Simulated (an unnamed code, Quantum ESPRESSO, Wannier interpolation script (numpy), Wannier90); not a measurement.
# Do two codes agree on the Hall response of MnAs?, part 2 of 2

The same cell of MnAs goes through two programs. Which numbers are robust?

unnamed code, and Quantum ESPRESSO with Wannier90; PBE, plane waves, spinors with spin–orbit coupling; Wannier interpolation.

So far. Step 4 (Interpolation on dense meshes): On the meshes from coarse to fine the spin Hall component z:xy at 300 K reads 7, 63 and 24 (hbar/e) S/cm. The value is small, and the last step changes it by about 39. Step 5 (Self-consistent run, Quantum ESPRESSO): The run ends ferromagnetic, in the typed pattern.

The database entry behind the starting cell differs from later determinations by our own check (0.1 to 0.3 % short, probably kX units), so it need not match the best structure at ambient conditions.

## (7) The interface to Wannier90

Level of this step: PBE plane-wave DFT on spinors with spin-orbit coupling, PseudoDojo norm-conserving fully relativistic potentials; Wannier functions (Quantum ESPRESSO).

Overlaps between neighbouring points give spreads and the position operator; the spin matrices serve the spin current.

Contents of pw2wan.in:

```
&inputpp
  outdir = './tmp', prefix = 'w', seedname = 'w'
  write_mmn = .true., write_amn = .true., write_spn = .true., spn_formatted = .true.
/
```

The run is started by

```console
$ OMP_NUM_THREADS=1 mpirun -n 4 pw2wannier90.x -in pw2wan.in > pw2wannier90.out
```

Log:

```text
[excerpt: banner, timings and solver notes left out]
[banner, memory and clock lines left out]
     Reading nscf_save data
     ./tmp/w.save/
     IMPORTANT: XC functional enforced from input :
     Exchange-correlation= PBE
                           (   1   4   3   4   0   0   0)
     Any further DFT definition will be discarded
     Please, verify this is what you really want
     Reading collected, re-writing distributed wavefunctions
      Spin CASE ( non-collinear )
  Wannier mode is: standalone
  -----------------
  *** Reading nnkp
  -----------------
[...]
0.000000    0.000000    0.000000  1  1  1    1.000000
[... cut ...]
  *** Compute  A projections
  Number of local k points =       48
  AMN calculated
  ---------------
  *** Compute  M
  ---------------
  Number of local k points =       48
  MMN calculated
  ------------------
  *** Compute  Spin
  ------------------
  Number of local k points =       48
  SPIN calculated
  *** Orbital terms are not computed
  *** SHC terms are not computed
  ----------------
  *** Write bands
  ----------------
  *** Plot info is not printed
  *** Parity info is not printed
  ------------
  *** Stop pp
  ------------
     Internal routines:
     Internal routines:
```

## (8) Wannier90

The subspace is chosen for smoothness across the zone with the frozen states kept; with no localisation steps the functions are the projections of the trial orbitals on that subspace.

Contents of w.win:

```
num_wann = 52
num_bands = 106
exclude_bands = 1-36
dis_win_max = 44.14
dis_froz_max = 16.54
dis_num_iter = 40
dis_conv_tol = 1e-7
dis_mix_ratio = 0.8
num_iter = 0
conv_tol = 1e-6
conv_window = 4
num_print_cycles = 50
guiding_centres = true
spinors = true
spn_formatted = true
write_u_matrices = true
begin projections
f=0.000000,0.000000,0.000000:s;p;d
f=0.000000,0.000000,0.500000:s;p;d
f=0.333333,0.666667,0.250000:s;p
f=0.666667,0.333333,0.750000:s;p
end projections
begin unit_cell_cart
ang
 3.71000000 0.00000000 0.00000000
 -1.85500000 3.21295425 0.00000000
 0.00000000 0.00000000 5.69100000
end unit_cell_cart
begin atoms_frac
Mn 0.00000000 0.00000000 0.00000000
Mn 0.00000000 0.00000000 0.50000000
As 0.33333333 0.66666667 0.25000000
As 0.66666667 0.33333333 0.75000000
end atoms_frac
mp_grid = 4 4 3
begin kpoints
 0.0000000000 0.0000000000 0.0000000000
 0.0000000000 0.0000000000 0.3333333333
 0.0000000000 0.0000000000 0.6666666667
 ... (the rest of the uniform mesh)
end kpoints
```

The run is started by

```console
$ OMP_NUM_THREADS=1 mpirun -n 4 wannier90.x w > wannier90.out
```

Log:

```text
[excerpt: banners, tables of k-points and intermediate centres left out]
                                    SYSTEM
                                    ------
                              Lattice Vectors (Ang)
                    a_1     3.710000   0.000000   0.000000
                    a_2    -1.855000   3.212954   0.000000
                    a_3     0.000000   0.000000   5.691000
                   Unit Cell Volume:      67.83706  (Ang^3)
                        Reciprocal-Space Vectors (Ang^-1)
                    b_1     1.693581   0.977789  -0.000000
[...]
 All done: wannier90 exiting
```

Hardware: 4 MPI ranks.

Wannier90's subspace iteration was stopped at its cap, which is common practice; the check of the interpolation is the first test of the model.

Read from the output:

* gauge-invariant spread: 41.81 Å²
* diagonal spread: 0.006796 Å²
* off-diagonal spread: 28.38 Å²
* total spread: 70.20 Å²

Interpolated by postw90 (geninterp) along a path through the zone, the model misses the run's bands near the Fermi energy by 15 meV r.m.s. (99 meV at most).

## (9) Berry-phase sums

The same sums are made on Wannier90's model.

A script takes Wannier90's subspace and gauge as they are, with no iterations of its own, and reads the exact spin matrices. Pairs of states closer than 0.02 eV are damped in the spin and orbital sums (the key broadening serves the optics alone). Meshes are rounded to multiples of the Wannier mesh, and the results are averaged over the point group, which imposes its zeros and equalities. The key l_leaves_out drops the listed p shells from the orbital operator. Vectors are given as (σ_yz, σ_zx, σ_xy). The axis is that of the majority spin, which the programs print as a positive magnetization (up less down electrons); the magnetic moment of electrons points against their spin, so papers that count along it give the other sign.

Contents of berry.in:

```
seed = w
model = wannier90
reduce_mesh = true
fermi_energy = 13.53704
temperature = 300
threads = 4
electrons = 24
moments = 0.000 -0.000 3.244  -0.000 0.000 3.244  -0.000 0.000 -0.130  0.000 -0.000 -0.130
meshes = 28 28 21  60 60 45  88 88 66
outer_window = 0.1 44.14
frozen_window = 0.1 16.54
l_leaves_out = 2 5  # p shells of the metals
broadening = 0.2
plane = -0.0 -0.5 -0.5  0 1 0  0 0 1
plane_points = 61
node_window = 0.2
node_mesh = 10
```

The run is started by

```console
$ python berry.py berry.in
```

Log:

```text
Wannier interpolation of Berry-phase quantities

 bands 106, functions 52, k-points 48 (4 4 3), neighbours 8
 states in the outer window: 91 to 105; frozen: 33 to 36
 subspace: Omega_I = 41.8083 A^2 [...]; least singular value of the projections 2.71e-01; [...]; share on the trial orbitals 0.9767
 total spread 70.1950 A^2
   n      centre (A)                     spread (A^2)
   1    0.0000    0.0000    0.0000     1.9882
   2    0.0000    0.0000    0.0000     2.1142
   3    0.0000    0.0000    0.0000     2.2583
   4    0.0000    0.0000    0.0000     2.3827
   5    0.0000    0.0000    0.0000     2.0891
   6    0.0000    0.0000    0.0000     2.2384
[...]
sums are averaged over 24 operations of the point group (12 with time reversal)
 Fermi level of the model for 24 electrons at 300 K: 13.5177 eV (-19 meV from the typed one)
 model ready after 11 s

 anomalous Hall conductivity at the Fermi level (S/cm)
   mesh            T = 0: yz          zx          xy    |  T: yz          zx          xy       seconds   points summed
   28   28   21          0.0         0.0      -584.5  |         0.0         0.0      -576.2      25.9     16464
   60   60   45          0.0         0.0      -629.6  |         0.0         0.0      -881.3      16.2     10368
   88   88   66          0.0         0.0      -647.0  |         0.0         0.0      -657.9      46.8     29952
 mesh 28 28 21: spin Hall z:xy x:yz y:zx     -26.5      37.0    -199.9; orbital     184.1    1086.5    1334.9; Nernst   0.000   0.000   2.228
 mesh 60 60 45: spin Hall z:xy x:yz y:zx       2.6     -14.3    -249.3; orbital     178.1    1090.1    1333.7; Nernst   0.000   0.000   3.692
 mesh 88 88 66: spin Hall z:xy x:yz y:zx      -7.2      22.6    -236.6; orbital     173.5    1090.7    1314.7; Nernst   0.000   0.000   2.413
 largest part removed by the averaging on the shifted mesh 28 28 21 (noise of model and mesh): ahc 16, shc 45, ohc 22

 at the Fermi level, T = 300 K: states below 24.000, density of states 2.445 /eV a cell
 anomalous Nernst conductivity yz zx xy (A/(m K)):     0.000     0.000     2.413
 plasma energies xx yy zz (eV):    4.747    4.747    5.326
 spin moment of the model (muB):    0.000    0.000    6.479
 orbital moment about the atoms (muB):   0.0000   0.0000   0.0470
 spin Hall conductivity ((hbar/e) S/cm); rows current, columns field
   x         0.0        0.0        0.0
             0.0        0.0       22.6
             0.0      236.6        0.0
   y         0.0        0.0      -22.6
             0.0        0.0        0.0
          -236.6        0.0        0.0
   z         0.0       -7.2        0.0
             7.2        0.0        0.0
             0.0        0.0        0.0
 orbital (atom-centred) Hall conductivity ((hbar/e) S/cm); rows current, columns field
   x         0.0        0.0        0.0
             0.0        0.0     1090.7
             0.0    -1314.7        0.0
   y         0.0        0.0    -1090.7
             0.0        0.0        0.0
          1314.7        0.0        0.0
   z         0.0      173.5        0.0
          -173.5        0.0        0.0
             0.0        0.0        0.0
[...]
curvature map on 61 x 61 points: largest |Omega| x y z (A^2)        0.0      549.6      962.6

 touching points of neighbouring bands within 0.2 eV: 38 found (19 s; the search isn't exhaustive)
    k (fractional)              lower band  E-EF (eV)  Chern number
   0.0001   0.0001   0.0521       22      -0.046 line or unresolved
   0.0003  -0.0002  -0.0521       22      -0.046 line or unresolved
  -0.3815  -0.3762   0.0000       24      -0.064 line or unresolved
   0.4854   0.4854  -0.4687       24       0.103 line or unresolved
   0.0004  -0.0002   0.0469       20      -0.048 line or unresolved
   0.3918   0.0873   0.4684       24      -0.030 line or unresolved
   0.0873   0.3918   0.4684       24      -0.030 line or unresolved
  -0.3801   0.3080  -0.5000       23       0.010 line or unresolved
   0.3080  -0.3801  -0.5000       23       0.010 line or unresolved
   0.2443   0.3730   0.0000       24      -0.060 line or unresolved
   0.3730   0.2443   0.0000       24      -0.060 line or unresolved
  -0.2482   0.1849   0.5000       25       0.168 line or unresolved
   0.1849  -0.2482   0.5000       25       0.168 line or unresolved
   0.1150   0.1150  -0.3577       24       0.138       -1
   0.4791  -0.0873   0.4684       24      -0.030 line or unresolved
  -0.0626  -0.3335  -0.4862       24       0.044 line or unresolved
  -0.3335  -0.0626  -0.4862       24       0.044 line or unresolved
  -0.2925  -0.3519   0.0000       25       0.020 line or unresolved
  -0.3519  -0.2925   0.0000       25       0.020 line or unresolved
   0.3562   0.3516   0.0000       25       0.020 line or unresolved
  -0.0873   0.4790  -0.4684       24      -0.030 line or unresolved
   0.4790  -0.0873  -0.4684       24      -0.030 line or unresolved
  -0.4790   0.3918  -0.4684       24      -0.030 line or unresolved
   0.3918  -0.4790  -0.4684       24      -0.030 line or unresolved
  -0.1112   0.2224   0.2460       24       0.124 line or unresolved
   0.2224  -0.1112   0.2460       24       0.124 line or unresolved
  -0.2471  -0.3832   0.0000       24      -0.054 line or unresolved
  -0.3832  -0.2471   0.0000       24      -0.054 line or unresolved
  -0.1112  -0.1112   0.2460       24       0.124 line or unresolved
  -0.4613  -0.4613  -0.4786       24      -0.011 line or unresolved
  -0.3918   0.4791   0.4684       24      -0.030 line or unresolved
   0.4791  -0.3918   0.4684       24      -0.030 line or unresolved
  -0.3738  -0.3738   0.0510       25       0.004 line or unresolved
  -0.3738  -0.3738  -0.0511       25       0.004 line or unresolved
   0.1312   0.1312   0.3572       23       0.066       +1
  -0.4790   0.3918   0.4684       24      -0.030 line or unresolved
   0.3918  -0.4790   0.4684       24      -0.030 line or unresolved
  -0.2600  -0.3597   0.0000       24      -0.029 line or unresolved

 done after 130 s
```

Elapsed: 2.2 min, on 4 threads; peak memory 0.6 GiB.

The model follows the run's bands within 1.5 eV of the Fermi energy to 15 meV r.m.s. and 99 meV at worst, inside the 50 and 400 meV that were set as limits.

On the meshes from coarse to fine the Hall conductivity along the spin axis at 300 K reads -576, -881 and -658 S/cm. The last step changes it by about 34 %, so the sum is not converged.

On the meshes from coarse to fine the spin Hall component z:xy at 300 K reads -26, 3 and -7 (hbar/e) S/cm. The value is small, and the last step changes it by about 10.

## (10) The two chains compared

Potentials: norm-conserving in the unnamed code, norm-conserving in Quantum ESPRESSO (the same PseudoDojo files). Cutoffs 910 and 1115.7 eV, self-consistent meshes 5×5×3 and 7×7×4, smearing 0.05 and 0.05 eV.

```csv
quantity,unnamed code,Quantum ESPRESSO
Hall conductivity along the spin axis (S/cm),-544,-658
spin Hall conductivity ((hbar/e) S/cm),24,-7
"miss along the path near the Fermi energy, r.m.s. (eV)",0.01894,0.0148
```

The runs together. Table of anomalous Hall conductivity by shift of the Fermi energy, zero at the neutral filling:

```csv
shift of the Fermi energy (eV),unnamed code (S/cm),Quantum ESPRESSO (S/cm)
-1.50,-166,-150
-1.40,-200,-158
-1.30,-222,-189
-1.20,-293,-246
-1.10,-419,-328
-1.00,-672,-541
-0.90,-689,-687
-0.80,-582,-641
-0.65,-251,-432
-0.55,-220,-268
-0.45,-127,-236
-0.35,-158,-97.2
-0.25,-263,-266
-0.15,-347,-318
-0.05,-469,-475
0.00,-544,-658
0.05,-697,-778
0.15,-715,-719
0.25,-505,-574
0.35,-352,-463
0.45,-473,-591
0.55,-268,-274
0.65,113,-0.4
0.80,-518,-278
0.90,-925,-1000
1.00,-1287,-1414
1.10,-1202,-620
1.20,-12.9,107
1.30,-136,-117
1.40,-71.9,-146
1.50,-116,-333
```

## (11) Summary of results

```json
{
 "Hall conductivity along the spin axis, the unnamed code": "-544 S/cm",
 "Hall conductivity along the spin axis, Quantum ESPRESSO": "-658 S/cm",
 "spin Hall conductivity, the unnamed code": "24 (hbar/e) S/cm",
 "spin Hall conductivity, Quantum ESPRESSO": "-7 (hbar/e) S/cm"
}
```

**Reading.** The Hall conductivities, -544 and -658, differ by 17 % of the larger, which lies inside the last mesh step of the sums (223), so no difference between the programs is shown. At the Fermi energy the spin Hall values are small in both programs, 24 and -7. In doubt for the unnamed code: the Hall value (not converged in the mesh) and the spin Hall value (not converged in the mesh; on the coarsest mesh the averaging over the point group removed a part that isn't small against it). A shift of the Fermi energy by ±0.1 eV moves the largest component of the unnamed-code model between -766 and -426 S/cm, so doping, disorder or another functional can change it much. In doubt for Quantum ESPRESSO: the Hall value (not converged in the mesh) and the spin Hall value (its sign changes between the meshes; on the coarsest mesh the averaging over the point group removed a part that isn't small against it). Over the scan the two curves (xy) lie furthest apart at a shift of 1.10 eV (-1202 against -620), which is 41 % of the larger curve's peak. Both models are summed by one script on like meshes, so this tests the states and the Wannier functions, not the sum. The spin operators differ too: projected for the unnamed code, exact for Quantum ESPRESSO. postw90, at 0 K, on coarse meshes and at the typed Fermi energy, gives a Hall vector of (1, 2, -1283) S/cm on 16×16×12 and a spin Hall component z:xy of -18.4 on 16×16×12; sums at 0 K on such meshes scatter widely, and this one lies far from the dense value. The self-consistent runs give net moments of 6.75 and 6.43 μB a cell. In the results only the spin Hall component with the spin along the moments is given; where spin–orbit splittings are small, it also hangs on the damping of close pairs (0.02 eV here). Only the intrinsic part is computed; wherever there are carriers, scattering adds side-jump and skew parts of either sign. The typed magnetic state was kept; it was not shown to be the lowest, and a real sample may order otherwise.

[Logs and program files are shortened in this print: banners, set-up blocks, solver, clock and traceback lines can be left out without a mark of their own.]

[Logs are printed without paths, hosts, clocks, repeated set-up lines and the standing remarks that a program may print on its own settings, such as how far it seeks lower states.]

[Hosts, paths, dates, database ids (printed as entryN), source tags and the programs' standing remarks are cut or masked in the printed files.]

[Where a cell is said to come from a database of computed structures, the database is the Materials Project.]

[Lattice constants of own cells that a recipe calls measured were typed without a cited source.]

[This study's Quantum ESPRESSO runs used version 7.5.]
